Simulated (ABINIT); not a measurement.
# Beyond one shot: LiBH4 (F-43m)

Aim: iterate the self-energy on LiBH4 (F-43m) and follow the gap from cycle to cycle.

Method: PBEsol and many-body steps on it, plane waves, in ABINIT 10.8.3.

**1. The starting structure**

It takes space group F-43m (No. 216, cubic). The conventional cell has a = 5.711 Å, b = 5.711 Å, c = 5.711 Å, α = 90.00°, β = 90.00°, γ = 90.00°. Nearest to Li lie 12 H at 2.37 Å. Nearest to B lie 4 H at 1.22 Å. Nearest to H lie 1 B at 1.22 Å. Farther neighbours are not listed.

Structure file:

```cif
data_structure
_symmetry_space_group_name_H-M 'P 1'
_symmetry_Int_Tables_number 1
_cell_length_a 4.0380
_cell_length_b 4.0380
_cell_length_c 4.0380
_cell_angle_alpha 60.000
_cell_angle_beta 60.000
_cell_angle_gamma 60.000
_cell_volume 46.56
loop_
_atom_site_label
_atom_site_type_symbol
_atom_site_fract_x
_atom_site_fract_y
_atom_site_fract_z
_atom_site_occupancy
Li1 Li 0.00000 0.00000 0.00000 1
B2 B 0.50000 0.50000 0.50000 1
H3 H 0.37679 0.37679 0.37679 1
H4 H 0.86964 0.37679 0.37679 1
H5 H 0.37679 0.37679 0.86964 1
H6 H 0.37679 0.86964 0.37679 1
```

The cell and positions are those that the Materials Project relaxed with its own functionals (PBE, PBE+U or r2SCAN), kept fixed.

**2. Empty states on the mesh, 4×4×4 mesh, 44 bands**

This step: ABINIT 10.8.3; DFT, PBEsol, plane waves, norm-conserving pseudopotentials.

The sums over transitions need many empty states on a uniform mesh; this step solves for them.

File run.abi:

```
acell 3*1.0 Angstrom
rprim 
  0.000000000000 2.855319000000 2.855319000000
  2.855319000000 0.000000000000 2.855319000000
  2.855319000000 2.855319000000 -0.000000000000
ntypat 3
znucl 3 5 1
natom 6
typat 1 2 3 3 3 3
xred 
  0.000000000000 0.000000000000 0.000000000000
  0.500000000000 0.500000000000 0.500000000000
  0.376786667500 0.376786667500 0.376786667500
  0.869639997500 0.376786667500 0.376786667500
  0.376786667500 0.376786667500 0.869639997500
  0.376786667500 0.869639997500 0.376786667500
pp_dirpath "pseudos"
pseudos "Li.upf, B.upf, H.upf"
ecut 34
ngkpt 4 4 4
nshiftk 1
shiftk 0 0 0
kptopt 1
chksymbreak 0
iscf -2
irdden 1
istwfk *1
nband 44
nbdbuf 4
tolwfr 1e-09
nstep 60
prtvol 0
indata_prefix "in"
outdata_prefix "out"
tmpdata_prefix "tmp"
```

The run is started by

```console
$ OMP_NUM_THREADS=1 mpirun -n 4 abinit run.abi > log
```

Numbers of over 12 decimals in the logs are rounded to 6 here.

The program printed:

```text
.Version 10.8.3 of ABINIT. v10.8.2 released Aug 2026.

 Symmetries : space group F-4 3 m (#216); Bravais cF (face-center cubic)
[... echo of the input left out ...]
== DATASET  1 ==================================================================
-   mpi_nproc: 4, omp_nthreads: 1 (-1 if OMP is not activated)

--- !DatasetInfo
iteration_state: {dtset: 1, }
dimensions: {natom: 6, nkpt: 8, mband: 44, nsppol: 1, nspinor: 1, nspden: 1, mpw: 2996, }
cutoff_energies: {ecut:  34.0, pawecutdg:  -1.0, }
[...]
1.11721    1.15130    1.15130    1.18568    1.19669    1.19669    1.19669    1.40468
   1.46027    1.46027    1.51494    1.51494    1.51494    1.55810    1.55810    1.55810
   1.62888    1.62888    1.62889    1.67246
 prteigrs : prtvol=0 or 1, do not print more k-points.

== END DATASET(S) ==============================================================
================================================================================

 -outvars: echo values of variables after computation  --------
            nband          44
             nkpt           8
          spgroup         216
 [... the other variables as echoed above ...]

 Calculation completed.
```

Run time: 6.5 s. Hardware: 4 MPI ranks of Arm Neoverse V2, shared host; peak memory 0.28 GiB.

This step gave:

```
gap                                                           : 5.992 eV
k of the valence top                                          : 0, 0, 0
k of the conduction bottom                                    : 0.5, 0, 0
least direct gap                                              : 6.297 eV
k points computed                                             : 8
lowest point of the top converged band, above the valence top : 42.99 eV
```

On this mesh the gap is 5.992 eV.

The density comes from a self-consistent run that is not shown.

**3. Screening, 4×4×4 mesh, 40 bands, screening to 108.8 eV**

The RPA dielectric matrix is built and inverted for each q.

This step: RPA screening on PBEsol, plane waves, norm-conserving pseudopotentials.

run.abi: that of step 2 with these lines changed.

```diff
@@ -24,10 +24,11 @@
 chksymbreak 0
-iscf -2
-irdden 1
 istwfk *1
-nband 44
-nbdbuf 4
-tolwfr 1e-09
-nstep 60
-prtvol 0
+occopt 1
+irdwfk 1
+optdriver 3
+nband 40
+ecuteps 4
+inclvkb 2
+awtr 1
+symchi 1
 indata_prefix "in"
```

The program printed:

```text
.Version 10.8.3 of ABINIT. v10.8.2 released Aug 2026.

 Symmetries : space group F-4 3 m (#216); Bravais cF (face-center cubic)
[... echo of the input left out ...]
== DATASET  1 ==================================================================
-   mpi_nproc: 4, omp_nthreads: 1 (-1 if OMP is not activated)

--- !DatasetInfo
iteration_state: {dtset: 1, }
dimensions: {natom: 6, nkpt: 8, mband: 40, nsppol: 1, nspinor: 1, nspden: 1, mpw: 2996, }
cutoff_energies: {ecut:  34.0, pawecutdg:  -1.0, }
electrons: {nelect:   1.00000000E+01, charge:   0.00000000E+00, occopt:   1.00000000E+00, tsmear:   1.00000000E-02, }

 SCREENING: Calculation of the susceptibility and dielectric matrices

 Based on a program developped by R.W. Godby, V. Olevano, G. Onida, and L. Reining.
 Incorporated in ABINIT by V. Olevano, G.-M. Rignanese, and M. Torrent.
.Using double precision arithmetic ; gwpc =  8

[... cell and pseudopotentials left out ...]
--------------------------------------------------------------------------------

 ==== K-mesh for the wavefunctions ====
 Number of points in the irreducible wedge :     8
[... list of points left out ...]
 Together with 24 symmetry operations and time-reversal symmetry
 yields    64 points in the full Brillouin Zone.

 ==== Q-mesh for the screening function ====
 Number of points in the irreducible wedge :     8
[... list of points left out ...]
 Together with 24 symmetry operations and time-reversal symmetry
 yields    64 points in the full Brillouin Zone.

 setmesh: FFT mesh size selected  =    27x   27x   27
          total number of points  =        19683

 vcoul_init : cutoff-mode = AUXILIARY_FUNCTION
 q-points for optical limit:   1
     1)      0.000010    0.000020    0.000030

- screening: taking advantage of time-reversal symmetry
- Maximum band index for partially occupied states nbvw = 5
- Remaining bands to be divided among processors   nbcw = 35
- Number of bands treated by each node ~8

 Number of electrons calculated from density =   10.0000; Expected =   10.0000
 average of density, n =  0.031828
 r_s =    1.9575
 omega_plasma =   17.2092 [eV]

 calculating chi0 at frequencies [eV] :
  1    0.000000E+00    0.000000E+00
  2    0.000000E+00    1.720919E+01

--------------------------------------------------------------------------------
  q-point number  1        q = ( 0.000000, 0.000000, 0.000000) [r.l.u.]
--------------------------------------------------------------------------------
[... chi0 elements left out ...]
 For q-point:  0.000010 0.000020 0.000030
  dielectric constant =   2.8983
  dielectric constant without local fields =   3.2660

  Average fulfillment of the sum rule on Im[epsilon] for q-point    1 :     63.16  [%]
[... wings left out ...]
  q-point number  2        q = ( 0.250000, 0.000000, 0.000000) [r.l.u.]
--------------------------------------------------------------------------------
[... chi0 elements left out ...]
  Average fulfillment of the sum rule on Im[epsilon] for q-point    2 :     79.16  [%]

 [... 6 further q-points ...]
```

The job ended after 4.4 s (4 MPI ranks; peak memory 0.47 GiB).

This step gave:

| Item | Value |
| --- | --- |
| ε∞ with local fields, on this mesh, along the program's q direction | 2.898 |
| the same without local fields | 3.266 |
| plasma frequency | 17.21 eV |
| plane waves in the screening matrix | 113 |

Local fields lower ε∞ by 11 %. On a Γ-centred mesh this coarse the value itself is usually too large, while a short band sum pulls it down.

**4. G0W0**

The self-energy is evaluated for the states that the input lists, and the levels follow from it, in one-shot runs by the linearised quasiparticle equation.

This step: G0W0 on PBEsol, plane waves, norm-conserving pseudopotentials.

run.abi: that of step 3 with these lines changed.

```diff
@@ -27,8 +27,17 @@
 irdwfk 1
-optdriver 3
+optdriver 4
 nband 40
+gwcalctyp 0
+ecutsigx 34
+symsigma 1
+nkptgw 2
+kptgw 
+  0.0000000000 0.0000000000 0.0000000000
+  0.5000000000 0.0000000000 0.0000000000
+bdgw 
+  3 9
+  4 8
 ecuteps 4
-inclvkb 2
-awtr 1
-symchi 1
+irdscr 1
+ppmodel 1
 indata_prefix "in"
```

The program printed:

```text
.Version 10.8.3 of ABINIT. v10.8.2 released Aug 2026.

 Symmetries : space group F-4 3 m (#216); Bravais cF (face-center cubic)
[... echo of the input left out ...]
== DATASET  1 ==================================================================
-   mpi_nproc: 4, omp_nthreads: 1 (-1 if OMP is not activated)

--- !DatasetInfo
iteration_state: {dtset: 1, }
dimensions: {natom: 6, nkpt: 8, mband: 40, nsppol: 1, nspinor: 1, nspden: 1, mpw: 2996, }
cutoff_energies: {ecut:  34.0, pawecutdg:  -1.0, }
electrons: {nelect:   1.00000000E+01, charge:   0.00000000E+00, occopt:   1.00000000E+00, tsmear:   1.00000000E-02, }

 SIGMA: Calculation of the GW corrections

 Based on a program developped by R.W. Godby, V. Olevano, G. Onida, and L. Reining.
 Incorporated in ABINIT by V. Olevano, G.-M. Rignanese, and M. Torrent.
.Using double precision arithmetic ; gwpc =  8

[... cell and pseudopotentials left out ...]
--------------------------------------------------------------------------------

 ==== K-mesh for the wavefunctions ====
 Number of points in the irreducible wedge :     8
[... list of points left out ...]
 Together with 24 symmetry operations and time-reversal symmetry
 yields    64 points in the full Brillouin Zone.

 ==== Q-mesh for screening function ====
 Number of points in the irreducible wedge :     8
[... list of points left out ...]
 Together with 24 symmetry operations and time-reversal symmetry
 yields    64 points in the full Brillouin Zone.

 vcoul_init : cutoff-mode = AUXILIARY_FUNCTION
 q-points for optical limit:   1
     1)      0.000010    0.000020    0.000030
 setmesh: FFT mesh size selected  =    45x   45x   45
          total number of points  =        91125

 Number of electrons calculated from density =   10.0000; Expected =   10.0000
 average of density, n =  0.031828
 r_s =    1.9575
 omega_plasma =   17.2092 [eV]

 === KS Band Gaps ===
  >>>> For spin  1
   Minimum direct gap =   6.2975 [eV], located at k-point      :   0.5000  0.0000  0.0000
   Fundamental gap    =   5.9924 [eV], Top of valence bands at :   0.0000  0.0000  0.0000
                                       Bottom of conduction at :   0.5000  0.0000  0.0000
 SIGMA fundamental parameters:
 PLASMON POLE MODEL  1
 number of plane-waves for SigmaX                 2975
 number of plane-waves for SigmaC and W            113
 number of plane-waves for wavefunctions          2975
 number of bands                                    40
 number of independent spin polarizations            1
 number of spinorial components                      1
 number of k-points in IBZ                           8
 number of q-points in IBZ                           8
 number of symmetry operations                      24
 number of k-points in BZ                           64
 number of q-points in BZ                           64
 number of frequencies for dSigma/dE                 9
 frequency step for dSigma/dE [eV]                0.25
 number of omega for Sigma on real axis              0
 max omega for Sigma on real axis  [eV]           0.00
 zcut for avoiding poles [eV]                     0.10

 EPSILON^-1 parameters (SCR file):
 dimension of the eps^-1 matrix on file            113
 dimension of the eps^-1 matrix used               113
 number of plane-waves for wavefunctions          2975
 number of bands                                    40
 number of q-points in IBZ                           8
 number of frequencies                               2
 number of real frequencies                          1
 number of imag frequencies                          1

 matrix elements of self-energy operator (all in [eV])

 Perturbative Calculation

--- !SelfEnergy_ee
iteration_state: {dtset: 1, }
kpoint     : [   0.000,    0.000,    0.000, ]
spin       : 1
KS_gap     :    7.219
QP_gap     :    9.795
Delta_QP_KS:    2.576
data: !SigmaeeData |
     Band     E0 <VxcDFT>   SigX SigC(E0)      Z dSigC/dE  Sig(E)    E-E0       E
        3  -1.929 -12.774 -16.783   2.432   0.800  -0.250 -14.035  -1.261  -3.190
        4  -1.929 -12.774 -16.783   2.432   0.800  -0.250 -14.035  -1.261  -3.190
        5  -1.929 -12.774 -16.783   2.432   0.800  -0.250 -14.035  -1.261  -3.190
        6   5.290  -9.998  -5.046  -3.355   0.824  -0.214  -8.683   1.315   6.604
        7   6.874  -8.805  -3.908  -3.225   0.836  -0.196  -7.407   1.398   8.271
        8   6.874  -8.805  -3.908  -3.225   0.836  -0.196  -7.407   1.398   8.271
[...]
--- !SelfEnergy_ee
iteration_state: {dtset: 1, }
kpoint     : [   0.500,    0.000,    0.000, ]
spin       : 1
KS_gap     :    6.297
QP_gap     :    8.727
Delta_QP_KS:    2.430
data: !SigmaeeData |
     Band     E0 <VxcDFT>   SigX SigC(E0)      Z dSigC/dE  Sig(E)    E-E0       E
[...]
6   4.063  -8.521  -4.170  -3.001   0.839  -0.191  -7.388   1.133   5.196
        7   6.420  -7.795  -3.007  -3.254   0.842  -0.187  -6.503   1.292   7.712
        8   6.420  -7.795  -3.007  -3.254   0.842  -0.187  -6.503   1.292   7.712

== END DATASET(S) ==============================================================
================================================================================

 -outvars: echo values of variables after computation  --------
           etotal      0.0000000000E+00
            nband          40
             nkpt           8
          spgroup         216
 [... the other variables as echoed above ...]

 Calculation completed.
```

Elapsed: 3.1 s, on 4 MPI ranks; peak memory 0.57 GiB; 12 s of CPU time.

This step gave:

| Quantity | Value |
| --- | --- |
| G0W0 gap on the points computed | 8.386 eV |
| starting gap on the mesh | 5.992 eV |
| k of the valence top | 0, 0, 0 |
| k of the conduction bottom | 0.5, 0, 0 |
| Z at the valence top | 0.8 |
| Z at the conduction bottom | 0.839 |
| least direct G0W0 gap on the computed points | 8.727 eV |

The gap on the mesh goes from 5.99 eV to 8.39 eV, a correction of +2.39 eV.

**5. QSGW, cycle 1**

This step: QSGW on PBEsol, plane waves, norm-conserving pseudopotentials.

run.abi: that of step 4 with these lines changed.

```diff
@@ -29,12 +29,24 @@
 nband 40
-gwcalctyp 0
+gwcalctyp 28
 ecutsigx 34
-symsigma 1
-nkptgw 2
+symsigma 0
+nkptgw 8
 kptgw 
   0.0000000000 0.0000000000 0.0000000000
+  0.2500000000 0.0000000000 0.0000000000
   0.5000000000 0.0000000000 0.0000000000
+  0.2500000000 0.2500000000 0.0000000000
+  0.5000000000 0.2500000000 0.0000000000
+  -0.2500000000 0.2500000000 0.0000000000
+  0.5000000000 0.5000000000 0.0000000000
+  -0.2500000000 0.5000000000 0.2500000000
 bdgw 
-  3 9
-  4 8
+  1 13
+  1 13
+  1 13
+  1 13
+  1 13
+  1 13
+  1 13
+  1 13
 ecuteps 4
```

The program printed:

```text
.Version 10.8.3 of ABINIT. v10.8.2 released Aug 2026.

 Symmetries : space group F-4 3 m (#216); Bravais cF (face-center cubic)
[... echo of the input left out ...]
== DATASET  1 ==================================================================
-   mpi_nproc: 4, omp_nthreads: 1 (-1 if OMP is not activated)

--- !DatasetInfo
iteration_state: {dtset: 1, }
dimensions: {natom: 6, nkpt: 8, mband: 40, nsppol: 1, nspinor: 1, nspden: 1, mpw: 2996, }
cutoff_energies: {ecut:  34.0, pawecutdg:  -1.0, }
electrons: {nelect:   1.00000000E+01, charge:   0.00000000E+00, occopt:   1.00000000E+00, tsmear:   1.00000000E-02, }

 SIGMA: Calculation of the GW corrections

 Based on a program developped by R.W. Godby, V. Olevano, G. Onida, and L. Reining.
 Incorporated in ABINIT by V. Olevano, G.-M. Rignanese, and M. Torrent.
.Using double precision arithmetic ; gwpc =  8

[... cell and pseudopotentials left out ...]
--------------------------------------------------------------------------------

 ==== K-mesh for the wavefunctions ====
 Number of points in the irreducible wedge :     8
[... list of points left out ...]
 Together with 24 symmetry operations and time-reversal symmetry
 yields    64 points in the full Brillouin Zone.

 ==== Q-mesh for screening function ====
 Number of points in the irreducible wedge :     8
[... list of points left out ...]
 Together with 24 symmetry operations and time-reversal symmetry
 yields    64 points in the full Brillouin Zone.

 vcoul_init : cutoff-mode = AUXILIARY_FUNCTION
 q-points for optical limit:   1
     1)      0.000010    0.000020    0.000030
 setmesh: FFT mesh size selected  =    45x   45x   45
          total number of points  =        91125

 Number of electrons calculated from density =   10.0000; Expected =   10.0000
[...]
QP_gap     :    9.976
Delta_QP_KS:    2.952
data: !SigmaeeData |
     Band     E_DFT   <VxcDFT>   E(N-1)  <Hhartree>   SigX  SigC[E(N-1)]    Z     dSigC/dE  Sig[E(N)]  DeltaE  E(N)_pert E(N)_diago
[...]
--- !SelfEnergy_ee
iteration_state: {dtset: 1, }
kpoint     : [  -0.250,    0.500,    0.250, ]
spin       : 1
KS_gap     :    8.729
QP_gap     :   11.666
Delta_QP_KS:    2.937
data: !SigmaeeData |
     Band     E_DFT   <VxcDFT>   E(N-1)  <Hhartree>   SigX  SigC[E(N-1)]    Z     dSigC/dE  Sig[E(N)]  DeltaE  E(N)_pert E(N)_diago
[...]
12    12.641   -11.098    12.641    23.739    -4.669    -4.082     1.000     0.000    -8.751     2.347    14.989    14.992
       13    15.613   -10.266    15.613    25.879    -3.604    -4.727     1.000     0.000    -8.331     1.935    17.548    17.548

 New Fermi energy :        3.352952E-02 Ha ,    9.123848E-01 eV
 New Exchange energy :    -3.948528E+00 Ha ,   -1.074449E+02 eV

 === QP Band Gaps ===
  >>>> For spin  1
   Minimum direct gap =   9.2526 [eV], located at k-point      :   0.5000  0.0000  0.0000
   Fundamental gap    =   8.8457 [eV], Top of valence bands at :   0.0000  0.0000  0.0000
                                       Bottom of conduction at :   0.5000  0.5000  0.0000

 writing QP data on file : out_QPS

 Convergence of QP corrections
 >>>>> For spin  1 <<<<<
.  kptgw no:  1; Maximum DeltaE = ( -10.560   0.007) for band index:  1
.  kptgw no:  2; Maximum DeltaE = ( -10.557   0.001) for band index:  1
.  kptgw no:  3; Maximum DeltaE = ( -10.557  -0.000) for band index:  1
[...]
.  kptgw no:  7; Maximum DeltaE = ( -10.554   0.003) for band index:  1
.  kptgw no:  8; Maximum DeltaE = ( -10.555   0.002) for band index:  1

== END DATASET(S) ==============================================================
================================================================================

 -outvars: echo values of variables after computation  --------
           etotal      0.0000000000E+00
            nband          40
             nkpt           8
          spgroup         216
 [... the other variables as echoed above ...]

 Calculation completed.
```

Run time: 34 s. Hardware: 4 MPI ranks; peak memory 1.1 GiB.

This step gave:

```yaml
quasiparticle_gap_on_the_mesh: 8.845 eV
gap_of_the_density_functional_on_the_mesh: 5.992 eV
k_of_the_valence_top: 0, 0, 0
k_of_the_conduction_bottom: 0.5, 0.5, 0
z_at_the_valence_top: 1
z_at_the_conduction_bottom: 1
least_direct_quasiparticle_gap_on_the_computed_points: 9.252 eV
```

Against G0W0 in ABINIT (4×4×4 mesh, 40 bands, screening to 108.8 eV, Godby-Needs plasmon pole), the gap moves by +0.459 eV.

(Continued in part 2 of 3.)

[Paths, hosts, dates, memory and timing lines, banners, echoed tables and standing remarks are left out of the program output.]

[Logs are printed without paths, hosts, clocks, repeated set-up lines and the standing remarks that a program may print on its own settings, such as how far it seeks lower states.]

[Runs of the session that timed out or met a known fault of the program may be left out.]

[Hosts, paths, dates, database ids (printed as entryN), source tags and the programs' standing remarks are cut or masked in the printed files.]

[G0W0 gaps are taken among the corrected bands and points alone; a level outside them can change the order at an edge.]

[Where the unnamed code stands beside ABINIT at settings called matched, ABINIT's density can come from a denser mesh and the files from another edition; pairs whose starting gaps differed by over 0.03 eV were left out, so agreement reads better than it is.]
